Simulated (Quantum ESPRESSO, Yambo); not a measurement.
# Excitons of AgCl (Fm-3m) on ever denser meshes, part 3 of 4

How far does the k mesh set the exciton binding of AgCl (Fm-3m)?

Quantum ESPRESSO 7.5 and Yambo 5.3.0; PBE and many-body steps on it, plane waves. Known limits of the many-body steps: not at the basis limit; d shell near the gap, gap tends to lie low; no spin-orbit coupling in some runs; coarse k mesh; bindings not settled in the k mesh.

So far. Step 7 (Excitons): The lowest state lies at 3.855 eV, 0.615 eV under the direct gap. Step 8 (Empty states on the mesh, 6×6×6 mesh, 46 bands): On this mesh the gap is 0.880 eV.

## Step 10: k mesh (6×6×6)

This step: Bethe-Salpeter equation on PBE with a scissors shift with spin-orbit coupling, plane waves, norm-conserving pseudopotentials.

Input file bse5.in:

```
optics
bss
bse
em1s
dipoles
rim_cut
RandQpts= 1000000
RandGvec= 1 RL
Chimod= "HARTREE"
BSKmod= "SEX"
BSEmod= "resonant"
BSSmod= "d"
BSENGexx= 20 Ry
BSENGBlk= 4 Ry
% BSEQptR
 1 | 1 |
%
% BSEBands
 23 | 28 |
%
% BEnRange
 0 | 7 | eV
%
% BDmRange
 0.1 | 0.1 | eV
%
BEnSteps= 141
% BLongDir
 1 | 0 | 0 |
%
% BndsRnXs
 9 | 46 |
%
NGsBlkXs= 4 Ry
% LongDrXs
 1 | 1 | 1 |
%
% KfnQP_E
 1.45 | 1.0 | 1.0 |
%
WRbsWF
FFTGvecs= 33 Ry
```

Started as:

```bash
> OMP_NUM_THREADS=2 mpirun -n 2 yambo -F bse5.in -J bse5 -C bse5 > bse5.log
```

The log of the run:

```text
 Yambo, version 5.3.0

 [02] CORE Variables Setup
 =========================

  [... cell, symmetries and grids as in the set-up ...]

  [02.05] Energies & Occupations
  ==============================

  [X] === General ===
  [X] Electronic Temperature                        :  0.000000  0.000000 [eV K]
  [X] Bosonic    Temperature                        :  0.000000  0.000000 [eV K]
  [X] Finite Temperature mode                       : no
  [X] El. density                                   :  0.59315E+24 [cm-3]
  [X] Fermi Level                                   :  7.729442 [eV]

  [X] === Gaps and Widths ===
  [X] Conduction Band Min                           :  0.879922 [eV]
  [X] Valence Band Max                              :  0.000000 [eV]
  [X] Filled Bands                                  :  26
  [X] Empty Bands                                   :   27   46
  [X] Direct Gap                                    :  3.020677 [eV]
  [X] Direct Gap localized at k                     :  1
  [X] Indirect Gap                                  :  0.879922 [eV]
  [X] Indirect Gap between kpts                     :   4   1
  [X] Last valence band width                       :  2.140755 [eV]
  [X] 1st conduction band width                     :  3.883334 [eV]

 [03] Transferred momenta grid and indexing
 ==========================================

 [BZ sampling] Q-grid is User defined and/or read from the database

 IBZ Q-points                                      :  16
 BZ  Q-points                                      :  216

 K/Q-points units:
 rlu = crystal or reduced units; cc = cartesian coordinates; iku = interal k-units

 Q [ 1]         [rlu]:  0.000000  0.000000  0.000000
 Q [ 2]         [rlu]:  0.75378E-17 -0.63400E-17  0.16667
[...]
X matrix size                                    :   59
  X band range                                     :    9   46
  X e/h energy range                               : -1.000000 -1.000000 [eV]
  X Time ordering                                  : T
  X Hxc Kernel                                     : HARTREE
  X Drude frequency                                :  0.000000  0.000000
  X poles                                          :  100.0000 [o/o]
  RL vectors in the sum                            :   965
  [r,Vnl] included                                 : yes
  Field direction                                  :  0.577350E-5  0.577350E-5  0.577350E-5
  BZ energy Double Grid                            : no
  BZ energy DbGd points                            : 0
  BZ Q point size factor                           : -1.000000
  X Optical Averaged directions                    : none

 [08] Bethe Salpeter Equation driver
 ===================================

  [08.01] Bethe Salpeter Equation @q1
  ===================================

   [08.01.01] Transition pre-analysis @q1
   ======================================

   [08.01.02] Transition Groups build-up @q1
   =========================================

   [BSK] Transition groups (total):   32
   [BSK] Size (resonant):  1728
   [BSK]         (total):  1728
   [BSK] N. of matrices :  1

   [08.01.03] Loading Dipoles @q1
   ==============================

   [08.01.04] Independent Particles properties @q1
   ===============================================

   ==========================================================

   [BSE] Exchange components :   531
   [BSE] Correlation components :    59   331

    [08.01.05.01] Screened interaction header I/O
    =============================================

    [08.01.05.02] Main kernel loop
    ==============================

    [08.01.05.03] Wave-Function Phases
    ==================================

    [BSE] WF phases found       :  28.16840 [o/o]

   [08.01.06] BSE solver(s) @q1
   ============================

   [08.01.07] Diago Solver @q1
   ===========================

 [11] Game Over & Game summary
```

This step gave:

```
transitions in the window                                      : 1728
direct gap of the transition levels                            : 4.471 eV
lowest state                                                   : 3.959 eV
first strong exciton (over a fiftieth of the strongest listed) : 4.229 eV
binding of the lowest state below the direct gap               : 0.5116 eV
Coulomb term of one mesh cell                                  : 0.4114 eV
```

The binding is 1.2 times the screened Coulomb term of one mesh cell (0.41 eV), so it is not shown settled.

The lowest state lies at 3.959 eV, 0.512 eV under the direct gap.

The ε₂ has structure finer than the step of the table below, so its rows give means over 0.2 eV, whole bins alone (the curve runs from 0 to 7 eV). Peaks (eV: height): BSE 4.25: 8.62, 4.75: 4.32, 5.10: 5.06, 5.50: 8.28; no electron-hole interaction 4.70: 4.57, 5.10: 3.61, 5.50: 3.85, 6.25: 8.01, 6.55: 5.59.

Field along x; broadening 0.1 eV; transition window only. Limits: finite bands, cutoff and mesh; d shell near the gap, gap tends to lie low; exciton not shown settled in the k mesh. The ε₂ by photon energy; means over each step:

| photon energy (eV) | BSE | no electron-hole interaction |
| --- | --- | --- |
| 0.2 | 0.0147 | 0.0111 |
| 0.4 | 0.0161 | 0.0120 |
| 0.6 | 0.0176 | 0.0130 |
| 0.8 | 0.0194 | 0.0141 |
| 1.0 | 0.0214 | 0.0153 |
| 1.2 | 0.0239 | 0.0167 |
| 1.4 | 0.0267 | 0.0184 |
| 1.6 | 0.0301 | 0.0203 |
| 1.8 | 0.0343 | 0.0225 |
| 2.0 | 0.0394 | 0.0252 |
| 2.2 | 0.0459 | 0.0283 |
| 2.4 | 0.0541 | 0.0321 |
| 2.6 | 0.0650 | 0.0368 |
| 2.8 | 0.0799 | 0.0428 |
| 3.0 | 0.101 | 0.0504 |
| 3.2 | 0.133 | 0.0605 |
| 3.4 | 0.187 | 0.0744 |
| 3.6 | 0.287 | 0.0945 |
| 3.8 | 0.527 | 0.126 |
| 4.0 | 1.44 | 0.182 |
| 4.2 | 6.13 | 0.304 |
| 4.4 | 3.94 | 0.706 |
| 4.6 | 2.73 | 2.92 |
| 4.8 | 3.41 | 2.69 |
| 5.0 | 3.63 | 2.26 |
| 5.2 | 4.00 | 2.77 |
| 5.4 | 6.62 | 2.97 |
| 5.6 | 6.77 | 3.11 |
| 5.8 | 4.33 | 4.07 |
| 6.0 | 2.93 | 6.06 |
| 6.2 | 2.27 | 7.43 |
| 6.4 | 1.31 | 5.78 |
| 6.6 | 0.588 | 5.10 |
| 6.8 | 0.794 | 2.10 |

## Step 11: Empty states on the mesh, 8×8×8 mesh, 46 bands

This step: Quantum ESPRESSO 7.5; DFT, PBE with spin-orbit coupling, plane waves, norm-conserving pseudopotentials.

Input file pw.in:

```
&control
  calculation = 'nscf'
  prefix = 'x'
  outdir = 'o'
  pseudo_dir = 'pseudo'
/
&system
  ibrav = 0
  nat = 2
  ntyp = 2
  ecutwfc = 74.0
  nbnd = 46
  force_symmorphic = .true.
  noncolin = .true.
  lspinorb = .true.
/
&electrons
  conv_thr = 1e-9
  electron_maxstep = 80
  diago_full_acc = .true.
  diago_thr_init = 5e-6
/
ATOMIC_SPECIES
  Ag 107.87 Ag.upf
  Cl 35.45 Cl.upf
CELL_PARAMETERS angstrom
  0.0000000000 2.7985000000 2.7985000000
  2.7985000000 0.0000000000 2.7985000000
  2.7985000000 2.7985000000 -0.0000000000
ATOMIC_POSITIONS crystal
  Ag 0.0000000000 0.0000000000 0.0000000000
  Cl 0.5000000000 0.5000000000 0.5000000000
K_POINTS automatic
  8 8 8 0 0 0
```

Started as:

```bash
> OMP_NUM_THREADS=1 mpirun -n 4 pw.x -nk 4 -in pw.in > pw.out
```

The log of the run:

```text
[banner, memory and clock lines left out]
Program PWSCF v.7.5 starts

     Atomic positions and unit cell read from directory:
     o/x.save/

     Message from routine setup:
     using ibrav=0 with symmetry is DISCOURAGED, use correct ibrav instead

     G-vector sticks info

     bravais-lattice index     =            0
     lattice parameter (alat)  =       7.4789  a.u.
     unit-cell volume          =     295.8030 (a.u.)^3
     number of atoms/cell      =            2
     number of atomic types    =            2
     number of electrons       =        26.00
[...]
k = 0.0884 0.0884-0.0884 (  3185 PWs)   bands (ev):

[...]
21.8525  21.8525  23.1563  23.1563  23.3740  23.3740

          k = 0.1768 0.1768-0.1768 (  3182 PWs)   bands (ev):

[...]
6.9723   6.9723  10.6002  10.6002  15.4689  15.4689  16.7171  16.7171
    16.9241  16.9241  19.7537  19.7537  19.7552  19.7552  20.2076  20.2076
    24.2138  24.2138  25.5924  25.5924  25.8375  25.8376

          k = 0.2652 0.2652-0.2652 (  3187 PWs)   bands (ev):

     [... further k-points ...]

     highest occupied, lowest unoccupied level (ev):     7.7294    8.6094

     XML data file, pseudopotentials, collected wavefunctions
```

It took 19 s on 4 MPI ranks; peak memory 0.34 GiB.

Numbers from this step:

| Item | Value |
| --- | --- |
| gap | 0.8799 eV |
| k of the valence top | 0, 0, -0.5 |
| k of the conduction bottom | 0, 0, 0 |
| least direct gap | 3.021 eV |
| k points computed | 29 |
| lowest point of the top converged band, above the valence top | 13.40 eV |

On this mesh the gap is 0.880 eV.

## Step 12: Conversion and set-up

This step: Yambo 5.3.0; conversion and set-up on PBE with spin-orbit coupling, plane waves, norm-conserving pseudopotentials.

Started as:

```bash
> (cd o/x.save; p2y > p2y.log; mv SAVE ../..); yambo > setup.log
```

The log of the run:

```text
 Yambo, version 5.3.0

 [02] CORE Variables Setup
 =========================

  [02.01] Unit cells
  ==================

  Cell kind             :  FCC
  Atoms in the cell     :  Ag  Cl
  number of Ag atoms    :  1
  number of Cl atoms    :  1

  List of atomic masses
  Mass of Ag    :  107.8700
  Mass of Cl    :  35.45000

  List of atomic coordinates    : [cc]
  Ag1       :  0.000000  0.000000  0.000000  order 1
  Cl1       :  5.288399  5.288399  5.288399  order 2

  Alat factors          :  5.288399  5.288399  5.288399 [a.u.]
  Direct lattice volume :  295.8030 [a.u.]
[...]
Q [ 1]         [rlu]:  0.000000  0.000000  0.000000
 Q [ 2]         [rlu]: -0.15337E-16 -0.15337E-16  0.12500
 Q [ 3]         [rlu]: -0.30674E-16 -0.30674E-16  0.25000
[...]
Q [ 8]         [rlu]:  0.20443E-16  0.12500      0.37500
 Q [ 9]         [rlu]:  0.86922E-17  0.12500      0.50000
 Q [10]         [rlu]:  0.58367E-17  0.12500     -0.37500
     [... 17 further rows ...]
 Q [28]         [rlu]:  0.125000 -0.500000 -0.375000
 Q [29]         [rlu]:  0.250000 -0.500000 -0.250000

  [03.01] X indexes
  =================

   [03.01.01] Sigma indexes
   ========================

 [06] Game Over & Game summary
```

## Step 13: k mesh (8×8×8)

This step: Bethe-Salpeter equation on PBE with a scissors shift with spin-orbit coupling, plane waves, norm-conserving pseudopotentials.

bse7.in is the same as bse5.in of step 10.

Started as:

```bash
> OMP_NUM_THREADS=2 mpirun -n 2 yambo -F bse7.in -J bse7 -C bse7 > bse7.log
```

The log of the run:

```text
 Yambo, version 5.3.0

 [02] CORE Variables Setup
 =========================

  [... cell, symmetries and grids as in the set-up ...]

  [02.05] Energies & Occupations
  ==============================

  [X] === General ===
  [X] Electronic Temperature                        :  0.000000  0.000000 [eV K]
  [X] Bosonic    Temperature                        :  0.000000  0.000000 [eV K]
  [X] Finite Temperature mode                       : no
  [X] El. density                                   :  0.59315E+24 [cm-3]
  [X] Fermi Level                                   :  7.729442 [eV]

  [X] === Gaps and Widths ===
  [X] Conduction Band Min                           :  0.879922 [eV]
  [X] Valence Band Max                              :  0.000000 [eV]
  [X] Filled Bands                                  :  26
  [X] Empty Bands                                   :   27   46
  [X] Direct Gap                                    :  3.020677 [eV]
  [X] Direct Gap localized at k                     :  1
  [X] Indirect Gap                                  :  0.879922 [eV]
  [X] Indirect Gap between kpts                     :   5   1
  [X] Last valence band width                       :  2.140755 [eV]
  [X] 1st conduction band width                     :  3.994310 [eV]

 [03] Transferred momenta grid and indexing
 ==========================================

 [BZ sampling] Q-grid is User defined and/or read from the database

 IBZ Q-points                                      :  29
 BZ  Q-points                                      :   512

 K/Q-points units:
 rlu = crystal or reduced units; cc = cartesian coordinates; iku = interal k-units

 Q [ 1]         [rlu]:  0.000000  0.000000  0.000000
 Q [ 2]         [rlu]: -0.15337E-16 -0.15337E-16  0.12500
[...]
X matrix size                                    :   59
  X band range                                     :    9   46
  X e/h energy range                               : -1.000000 -1.000000 [eV]
  X Time ordering                                  : T
  X Hxc Kernel                                     : HARTREE
  X Drude frequency                                :  0.000000  0.000000
  X poles                                          :  100.0000 [o/o]
  RL vectors in the sum                            :   965
  [r,Vnl] included                                 : yes
  Field direction                                  :  0.577350E-5  0.577350E-5  0.577350E-5
  BZ energy Double Grid                            : no
  BZ energy DbGd points                            : 0
  BZ Q point size factor                           : -1.000000
  X Optical Averaged directions                    : none

 [08] Bethe Salpeter Equation driver
 ===================================

  [08.01] Bethe Salpeter Equation @q1
  ===================================

   [08.01.01] Transition pre-analysis @q1
   ======================================

   [08.01.02] Transition Groups build-up @q1
   =========================================

   [BSK] Transition groups (total):   58
   [BSK] Size (resonant):   4096
   [BSK]         (total):   4096
   [BSK] N. of matrices :  1

   [08.01.03] Loading Dipoles @q1
   ==============================

   [08.01.04] Independent Particles properties @q1
   ===============================================

   ==========================================================

   [BSE] Exchange components :   531
   [BSE] Correlation components :    59   331

    [08.01.05.01] Screened interaction header I/O
    =============================================

    [08.01.05.02] Main kernel loop
    ==============================

    [08.01.05.03] Wave-Function Phases
    ==================================

    [BSE] WF phases found       :  36.80556 [o/o]

   [08.01.06] BSE solver(s) @q1
   ============================

   [08.01.07] Diago Solver @q1
   ===========================

 [11] Game Over & Game summary
```

This step gave:

| Item | Value |
| --- | --- |
| transitions in the window | 4096 |
| direct gap of the transition levels | 4.471 eV |
| lowest state | 3.967 eV |
| first strong exciton (over a fiftieth of the strongest listed) | 4.150 eV |
| binding of the lowest state below the direct gap | 0.5038 eV |
| Coulomb term of one mesh cell | 0.3110 eV |

The binding is 1.6 times the screened Coulomb term of one mesh cell (0.31 eV), so it is not shown settled.

The lowest state lies at 3.967 eV, 0.504 eV under the direct gap.

[end of part 3 of 4]

[Paths, hosts, dates, memory and timing lines, banners, echoed tables and standing remarks are left out of the program output.]

[Logs are printed without paths, hosts, clocks, repeated set-up lines and the standing remarks that a program may print on its own settings, such as how far it seeks lower states.]

[Runs of the session that timed out or met a known fault of the program may be left out.]

[Hosts, paths, dates, database ids (printed as entryN), source tags and the programs' standing remarks are cut or masked in the printed files.]
